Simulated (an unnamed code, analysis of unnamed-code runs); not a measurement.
# BN (F-43m): the host for defect calculations, part 2 of 2

Before any defect goes in: BN (F-43m) at rest, and how it screens a charge.

unnamed code; plane-wave PAW DFT, r2SCAN; relaxation of the host's cell and atoms (the session's first sound run).

So far, mean electronic dielectric tensor: step 3 (dielectric tensors of the host) 4.63.

### Step 5. Self-consistent run

This step: plane-wave PAW DFT, r2SCAN; single point of the defect-free supercell, a test of its k-points (unnamed code).

System of this step: BN (F-43m). The cell holds 216 atoms: 108 B and 108 N. Cell: a = 10.829 Å, b = 10.829 Å, c = 10.829 Å, α = 90.0°, β = 90.0°, γ = 90.0°.

Input file pristine.sampling/input.yaml:

```yaml
crystal:
  lattice:
    - [10.8292289705, 0.0, 0.0]
    - [0.0, 0.0, -10.8292289705]
    - [0.0, 10.8292289705, 0.0]
  atoms:
    - { symbol: B, position: [0.0, 0.0, 0.0] }
    - { symbol: B, position: [0.0, 0.1666666667, 0.1666666667] }
    - { symbol: B, position: [0.1666666667, 0.0, 0.1666666667] }
    - { symbol: B, position: [0.1666666667, 0.1666666667, 0.0] }
    - { symbol: "N", position: [0.0833333333, 0.0833333333, 0.25] }
    - { symbol: "N", position: [0.0833333333, 0.25, 0.0833333333] }
    - { symbol: "N", position: [0.25, 0.0833333333, 0.0833333333] }
    - { symbol: "N", position: [0.25, 0.25, 0.25] }
    - { symbol: B, position: [0.0, 0.0, 0.3333333333] }
    - { symbol: B, position: [0.0, 0.1666666667, 0.5] }
    - { symbol: B, position: [0.1666666667, 0.0, 0.5] }
    - { symbol: B, position: [0.1666666667, 0.1666666667, 0.3333333333] }
    - { symbol: "N", position: [0.0833333333, 0.0833333333, 0.5833333333] }
    - { symbol: "N", position: [0.0833333333, 0.25, 0.4166666667] }
    - { symbol: "N", position: [0.25, 0.0833333333, 0.4166666667] }
    - { symbol: "N", position: [0.25, 0.25, 0.5833333333] }
    - { symbol: B, position: [0.0, 0.0, 0.6666666667] }
    - { symbol: B, position: [0.0, 0.1666666667, 0.8333333333] }
    - { symbol: B, position: [0.1666666667, 0.0, 0.8333333333] }
    - { symbol: B, position: [0.1666666667, 0.1666666667, 0.6666666667] }
    - { symbol: "N", position: [0.0833333333, 0.0833333333, 0.9166666667] }
    - { symbol: "N", position: [0.0833333333, 0.25, 0.75] }
    - { symbol: "N", position: [0.25, 0.0833333333, 0.75] }
    - { symbol: "N", position: [0.25, 0.25, 0.9166666667] }
    - { symbol: B, position: [0.0, 0.3333333333, 0.0] }
    - { symbol: B, position: [0.0, 0.5, 0.1666666667] }
    - { symbol: B, position: [0.1666666667, 0.3333333333, 0.1666666667] }
    - { symbol: B, position: [0.1666666667, 0.5, 0.0] }
    - { symbol: "N", position: [0.0833333333, 0.4166666667, 0.25] }
    - { symbol: "N", position: [0.0833333333, 0.5833333333, 0.0833333333] }
    - { symbol: "N", position: [0.25, 0.4166666667, 0.0833333333] }
    - { symbol: "N", position: [0.25, 0.5833333333, 0.25] }
    - { symbol: B, position: [0.0, 0.3333333333, 0.3333333333] }
    - { symbol: B, position: [0.0, 0.5, 0.5] }
    - { symbol: B, position: [0.1666666667, 0.3333333333, 0.5] }
    - { symbol: B, position: [0.1666666667, 0.5, 0.3333333333] }
    - { symbol: "N", position: [0.0833333333, 0.4166666667, 0.5833333333] }
    - { symbol: "N", position: [0.0833333333, 0.5833333333, 0.4166666667] }
    - { symbol: "N", position: [0.25, 0.4166666667, 0.4166666667] }
    - { symbol: "N", position: [0.25, 0.5833333333, 0.5833333333] }
    - { symbol: B, position: [0.0, 0.3333333333, 0.6666666667] }
    - { symbol: B, position: [0.0, 0.5, 0.8333333333] }
    - { symbol: B, position: [0.1666666667, 0.3333333333, 0.8333333333] }
    - { symbol: B, position: [0.1666666667, 0.5, 0.6666666667] }
    - { symbol: "N", position: [0.0833333333, 0.4166666667, 0.9166666667] }
    - { symbol: "N", position: [0.0833333333, 0.5833333333, 0.75] }
    - { symbol: "N", position: [0.25, 0.4166666667, 0.75] }
    - { symbol: "N", position: [0.25, 0.5833333333, 0.9166666667] }
    - { symbol: B, position: [0.0, 0.6666666667, 0.0] }
    - { symbol: B, position: [0.0, 0.8333333333, 0.1666666667] }
    - { symbol: B, position: [0.1666666667, 0.6666666667, 0.1666666667] }
    - { symbol: B, position: [0.1666666667, 0.8333333333, 0.0] }
    - { symbol: "N", position: [0.0833333333, 0.75, 0.25] }
    - { symbol: "N", position: [0.0833333333, 0.9166666667, 0.0833333333] }
    - { symbol: "N", position: [0.25, 0.75, 0.0833333333] }
    - { symbol: "N", position: [0.25, 0.9166666667, 0.25] }
    - { symbol: B, position: [0.0, 0.6666666667, 0.3333333333] }
    - { symbol: B, position: [0.0, 0.8333333333, 0.5] }
    - { symbol: B, position: [0.1666666667, 0.6666666667, 0.5] }
    - { symbol: B, position: [0.1666666667, 0.8333333333, 0.3333333333] }
    - { symbol: "N", position: [0.0833333333, 0.75, 0.5833333333] }
    - { symbol: "N", position: [0.0833333333, 0.9166666667, 0.4166666667] }
    - { symbol: "N", position: [0.25, 0.75, 0.4166666667] }
    - { symbol: "N", position: [0.25, 0.9166666667, 0.5833333333] }
    - { symbol: B, position: [0.0, 0.6666666667, 0.6666666667] }
    - { symbol: B, position: [0.0, 0.8333333333, 0.8333333333] }
    - { symbol: B, position: [0.1666666667, 0.6666666667, 0.8333333333] }
    - { symbol: B, position: [0.1666666667, 0.8333333333, 0.6666666667] }
    - { symbol: "N", position: [0.0833333333, 0.75, 0.9166666667] }
    - { symbol: "N", position: [0.0833333333, 0.9166666667, 0.75] }
    - { symbol: "N", position: [0.25, 0.75, 0.75] }
    - { symbol: "N", position: [0.25, 0.9166666667, 0.9166666667] }
    - { symbol: B, position: [0.3333333333, 0.0, 0.0] }
    - { symbol: B, position: [0.3333333333, 0.1666666667, 0.1666666667] }
    - { symbol: B, position: [0.5, 0.0, 0.1666666667] }
    - { symbol: B, position: [0.5, 0.1666666667, 0.0] }
    - { symbol: "N", position: [0.4166666667, 0.0833333333, 0.25] }
    - { symbol: "N", position: [0.4166666667, 0.25, 0.0833333333] }
    - { symbol: "N", position: [0.5833333333, 0.0833333333, 0.0833333333] }
    - { symbol: "N", position: [0.5833333333, 0.25, 0.25] }
    - { symbol: B, position: [0.3333333333, 0.0, 0.3333333333] }
    - { symbol: B, position: [0.3333333333, 0.1666666667, 0.5] }
    - { symbol: B, position: [0.5, 0.0, 0.5] }
    - { symbol: B, position: [0.5, 0.1666666667, 0.3333333333] }
    - { symbol: "N", position: [0.4166666667, 0.0833333333, 0.5833333333] }
    - { symbol: "N", position: [0.4166666667, 0.25, 0.4166666667] }
    - { symbol: "N", position: [0.5833333333, 0.0833333333, 0.4166666667] }
    - { symbol: "N", position: [0.5833333333, 0.25, 0.5833333333] }
    - { symbol: B, position: [0.3333333333, 0.0, 0.6666666667] }
    - { symbol: B, position: [0.3333333333, 0.1666666667, 0.8333333333] }
    - { symbol: B, position: [0.5, 0.0, 0.8333333333] }
    - { symbol: B, position: [0.5, 0.1666666667, 0.6666666667] }
    - { symbol: "N", position: [0.4166666667, 0.0833333333, 0.9166666667] }
    - { symbol: "N", position: [0.4166666667, 0.25, 0.75] }
    - { symbol: "N", position: [0.5833333333, 0.0833333333, 0.75] }
    - { symbol: "N", position: [0.5833333333, 0.25, 0.9166666667] }
    - { symbol: B, position: [0.3333333333, 0.3333333333, 0.0] }
    - { symbol: B, position: [0.3333333333, 0.5, 0.1666666667] }
    - { symbol: B, position: [0.5, 0.3333333333, 0.1666666667] }
    - { symbol: B, position: [0.5, 0.5, 0.0] }
    - { symbol: "N", position: [0.4166666667, 0.4166666667, 0.25] }
    - { symbol: "N", position: [0.4166666667, 0.5833333333, 0.0833333333] }
    - { symbol: "N", position: [0.5833333333, 0.4166666667, 0.0833333333] }
    - { symbol: "N", position: [0.5833333333, 0.5833333333, 0.25] }
    - { symbol: B, position: [0.3333333333, 0.3333333333, 0.3333333333] }
    - { symbol: B, position: [0.3333333333, 0.5, 0.5] }
    - { symbol: B, position: [0.5, 0.3333333333, 0.5] }
    - { symbol: B, position: [0.5, 0.5, 0.3333333333] }
    - { symbol: "N", position: [0.4166666667, 0.4166666667, 0.5833333333] }
    - { symbol: "N", position: [0.4166666667, 0.5833333333, 0.4166666667] }
    - { symbol: "N", position: [0.5833333333, 0.4166666667, 0.4166666667] }
    - { symbol: "N", position: [0.5833333333, 0.5833333333, 0.5833333333] }
    - { symbol: B, position: [0.3333333333, 0.3333333333, 0.6666666667] }
    - { symbol: B, position: [0.3333333333, 0.5, 0.8333333333] }
    - { symbol: B, position: [0.5, 0.3333333333, 0.8333333333] }
    - { symbol: B, position: [0.5, 0.5, 0.6666666667] }
    - { symbol: "N", position: [0.4166666667, 0.4166666667, 0.9166666667] }
    - { symbol: "N", position: [0.4166666667, 0.5833333333, 0.75] }
    - { symbol: "N", position: [0.5833333333, 0.4166666667, 0.75] }
    - { symbol: "N", position: [0.5833333333, 0.5833333333, 0.9166666667] }
    - { symbol: B, position: [0.3333333333, 0.6666666667, 0.0] }
    - { symbol: B, position: [0.3333333333, 0.8333333333, 0.1666666667] }
    - { symbol: B, position: [0.5, 0.6666666667, 0.1666666667] }
    - { symbol: B, position: [0.5, 0.8333333333, 0.0] }
    - { symbol: "N", position: [0.4166666667, 0.75, 0.25] }
    - { symbol: "N", position: [0.4166666667, 0.9166666667, 0.0833333333] }
    - { symbol: "N", position: [0.5833333333, 0.75, 0.0833333333] }
    - { symbol: "N", position: [0.5833333333, 0.9166666667, 0.25] }
    - { symbol: B, position: [0.3333333333, 0.6666666667, 0.3333333333] }
    - { symbol: B, position: [0.3333333333, 0.8333333333, 0.5] }
    - { symbol: B, position: [0.5, 0.6666666667, 0.5] }
    - { symbol: B, position: [0.5, 0.8333333333, 0.3333333333] }
    - { symbol: "N", position: [0.4166666667, 0.75, 0.5833333333] }
    - { symbol: "N", position: [0.4166666667, 0.9166666667, 0.4166666667] }
    - { symbol: "N", position: [0.5833333333, 0.75, 0.4166666667] }
    - { symbol: "N", position: [0.5833333333, 0.9166666667, 0.5833333333] }
    - { symbol: B, position: [0.3333333333, 0.6666666667, 0.6666666667] }
    - { symbol: B, position: [0.3333333333, 0.8333333333, 0.8333333333] }
    - { symbol: B, position: [0.5, 0.6666666667, 0.8333333333] }
    - { symbol: B, position: [0.5, 0.8333333333, 0.6666666667] }
    - { symbol: "N", position: [0.4166666667, 0.75, 0.9166666667] }
    - { symbol: "N", position: [0.4166666667, 0.9166666667, 0.75] }
    - { symbol: "N", position: [0.5833333333, 0.75, 0.75] }
    - { symbol: "N", position: [0.5833333333, 0.9166666667, 0.9166666667] }
    - { symbol: B, position: [0.6666666667, 0.0, 0.0] }
    - { symbol: B, position: [0.6666666667, 0.1666666667, 0.1666666667] }
    - { symbol: B, position: [0.8333333333, 0.0, 0.1666666667] }
    - { symbol: B, position: [0.8333333333, 0.1666666667, 0.0] }
    - { symbol: "N", position: [0.75, 0.0833333333, 0.25] }
    - { symbol: "N", position: [0.75, 0.25, 0.0833333333] }
    - { symbol: "N", position: [0.9166666667, 0.0833333333, 0.0833333333] }
    - { symbol: "N", position: [0.9166666667, 0.25, 0.25] }
    - { symbol: B, position: [0.6666666667, 0.0, 0.3333333333] }
    - { symbol: B, position: [0.6666666667, 0.1666666667, 0.5] }
    - { symbol: B, position: [0.8333333333, 0.0, 0.5] }
    - { symbol: B, position: [0.8333333333, 0.1666666667, 0.3333333333] }
    - { symbol: "N", position: [0.75, 0.0833333333, 0.5833333333] }
    - { symbol: "N", position: [0.75, 0.25, 0.4166666667] }
    - { symbol: "N", position: [0.9166666667, 0.0833333333, 0.4166666667] }
    - { symbol: "N", position: [0.9166666667, 0.25, 0.5833333333] }
    - { symbol: B, position: [0.6666666667, 0.0, 0.6666666667] }
    - { symbol: B, position: [0.6666666667, 0.1666666667, 0.8333333333] }
    - { symbol: B, position: [0.8333333333, 0.0, 0.8333333333] }
    - { symbol: B, position: [0.8333333333, 0.1666666667, 0.6666666667] }
    - { symbol: "N", position: [0.75, 0.0833333333, 0.9166666667] }
    - { symbol: "N", position: [0.75, 0.25, 0.75] }
    - { symbol: "N", position: [0.9166666667, 0.0833333333, 0.75] }
    - { symbol: "N", position: [0.9166666667, 0.25, 0.9166666667] }
    - { symbol: B, position: [0.6666666667, 0.3333333333, 0.0] }
    - { symbol: B, position: [0.6666666667, 0.5, 0.1666666667] }
    - { symbol: B, position: [0.8333333333, 0.3333333333, 0.1666666667] }
    - { symbol: B, position: [0.8333333333, 0.5, 0.0] }
    - { symbol: "N", position: [0.75, 0.4166666667, 0.25] }
    - { symbol: "N", position: [0.75, 0.5833333333, 0.0833333333] }
    - { symbol: "N", position: [0.9166666667, 0.4166666667, 0.0833333333] }
    - { symbol: "N", position: [0.9166666667, 0.5833333333, 0.25] }
    - { symbol: B, position: [0.6666666667, 0.3333333333, 0.3333333333] }
    - { symbol: B, position: [0.6666666667, 0.5, 0.5] }
    - { symbol: B, position: [0.8333333333, 0.3333333333, 0.5] }
    - { symbol: B, position: [0.8333333333, 0.5, 0.3333333333] }
    - { symbol: "N", position: [0.75, 0.4166666667, 0.5833333333] }
    - { symbol: "N", position: [0.75, 0.5833333333, 0.4166666667] }
    - { symbol: "N", position: [0.9166666667, 0.4166666667, 0.4166666667] }
    - { symbol: "N", position: [0.9166666667, 0.5833333333, 0.5833333333] }
    - { symbol: B, position: [0.6666666667, 0.3333333333, 0.6666666667] }
    - { symbol: B, position: [0.6666666667, 0.5, 0.8333333333] }
    - { symbol: B, position: [0.8333333333, 0.3333333333, 0.8333333333] }
    - { symbol: B, position: [0.8333333333, 0.5, 0.6666666667] }
    - { symbol: "N", position: [0.75, 0.4166666667, 0.9166666667] }
    - { symbol: "N", position: [0.75, 0.5833333333, 0.75] }
    - { symbol: "N", position: [0.9166666667, 0.4166666667, 0.75] }
    - { symbol: "N", position: [0.9166666667, 0.5833333333, 0.9166666667] }
    - { symbol: B, position: [0.6666666667, 0.6666666667, 0.0] }
    - { symbol: B, position: [0.6666666667, 0.8333333333, 0.1666666667] }
    - { symbol: B, position: [0.8333333333, 0.6666666667, 0.1666666667] }
    - { symbol: B, position: [0.8333333333, 0.8333333333, 0.0] }
    - { symbol: "N", position: [0.75, 0.75, 0.25] }
    - { symbol: "N", position: [0.75, 0.9166666667, 0.0833333333] }
    - { symbol: "N", position: [0.9166666667, 0.75, 0.0833333333] }
    - { symbol: "N", position: [0.9166666667, 0.9166666667, 0.25] }
    - { symbol: B, position: [0.6666666667, 0.6666666667, 0.3333333333] }
    - { symbol: B, position: [0.6666666667, 0.8333333333, 0.5] }
    - { symbol: B, position: [0.8333333333, 0.6666666667, 0.5] }
    - { symbol: B, position: [0.8333333333, 0.8333333333, 0.3333333333] }
    - { symbol: "N", position: [0.75, 0.75, 0.5833333333] }
    - { symbol: "N", position: [0.75, 0.9166666667, 0.4166666667] }
    - { symbol: "N", position: [0.9166666667, 0.75, 0.4166666667] }
    - { symbol: "N", position: [0.9166666667, 0.9166666667, 0.5833333333] }
    - { symbol: B, position: [0.6666666667, 0.6666666667, 0.6666666667] }
    - { symbol: B, position: [0.6666666667, 0.8333333333, 0.8333333333] }
    - { symbol: B, position: [0.8333333333, 0.6666666667, 0.8333333333] }
    - { symbol: B, position: [0.8333333333, 0.8333333333, 0.6666666667] }
    - { symbol: "N", position: [0.75, 0.75, 0.9166666667] }
    - { symbol: "N", position: [0.75, 0.9166666667, 0.75] }
    - { symbol: "N", position: [0.9166666667, 0.75, 0.75] }
    - { symbol: "N", position: [0.9166666667, 0.9166666667, 0.9166666667] }
basis:
  ecutwfc: 500
  xc_grid: 2
hamiltonian:
  xc: r2scan
kpoints:
  mp_grid: { grid: [1, 1, 1] }
scf:
  occupations: { method: fermi_dirac, width: 0.01 }
  max_iter: 80
```

Run with:

```
> dft run input.yaml --threads 12 --pin off --max-ram 56524MiB --backend cuda --events-out ev --progress --plain --runs-dir out
```

The program printed:

```text
[...]
Crystal: 216 atoms, lattice volume = 1269.968 Å³
Basis set: ecut = 500 eV, 32231 PW (Γ), exchange–correlation on 160×160×160 points (8 copies of the dense FFT grid, shifted against one another)
Bands: 648, of which v1, the nominal top of the filled ones, is band 432 counted from 1 (431 counted from 0)
[...]
k-points: 1
[...]
SCF iter   2: F=—  HF=-58752.208533 eV  |F-HF|=—  |Δ(HF+E_count)|=    1.00e1  Δρ=7.82e-3  dr2=4.48e-1  dr2_τ=1.64e-2  ethr=1.63e-4  ⟨swp⟩=3.0  Hψ=1196  notcnv=0  defer=207
[...]
automatic band count: iteration 3 solves 500 bands in place of 648: the levels show a gap, and the empty bands left out lie too high to hold charge; the band table lists the bands solved (type scf.n_e [...]
[...]
SCF iter   6: F=—  HF=-58752.200667 eV  |F-HF|=—  |Δ(HF+E_count)|=   4.07e-4  Δρ=1.04e-5  dr2=1.00e-6  dr2_τ=3.06e-8  ethr=4.02e-9  ⟨swp⟩=3.0  Hψ=873  notcnv=0  defer=59
SCF iter   7: F=-58752.200668 eV  HF=-58752.200668 eV  |F-HF|=2.47e-10  |Δ(HF+E_count)|=   3.99e-7  Δρ=1.29e-6  dr2=1.49e-8  dr2_τ=1.81e-9  ethr=1.16e-10  ⟨swp⟩=2.0  Hψ=936  notcnv=0
SCF 1 converged in 7 iterations: F = -58752.200668 eV  dr2 = 1.49e-8
[...]
SCF converged after 7 iterations
Free energy (F): -58752.200668 eV
[...]
Fermi energy:    13.582952 eV
[...]
```

Run time: 2.3 s. Hardware: 1 × NVIDIA GB200 with 12 threads of Arm Neoverse V2, shared host; peak memory 1.3 GiB.

This step gave:

```
energy over dense mesh : 0.002463 eV/atom
```

### Step 6. Results

```yaml
primitive_cell_vectors_lengths: 2.552, 2.552, 2.552 Å
electronic_dielectric_constant: 4.63
static_dielectric_constant: 6.92
gap_on_the_k_mesh_of_the_response_run_pbesol: 4.40 eV
energy_an_atom_at_the_zone_centre_alone_less_that_on_the_dense_mesh: 0.002 eV
```

**Reading.** The k-mesh can miss the band edges, so this gap is an upper bound at this level. All at zero temperature.

[Logs are printed without paths, hosts, clocks, repeated set-up lines and the standing remarks that a program may print on its own settings, such as how far it seeks lower states.]

[Hosts, paths, dates, database ids (printed as entryN), source tags and the programs' standing remarks are cut or masked in the printed files.]

[Runs of the host that timed out are not shown.]

[For some hosts the program warned that the k-mesh of the response run may be too coarse for force constants and the static dielectric constant; such warnings are not always shown.]
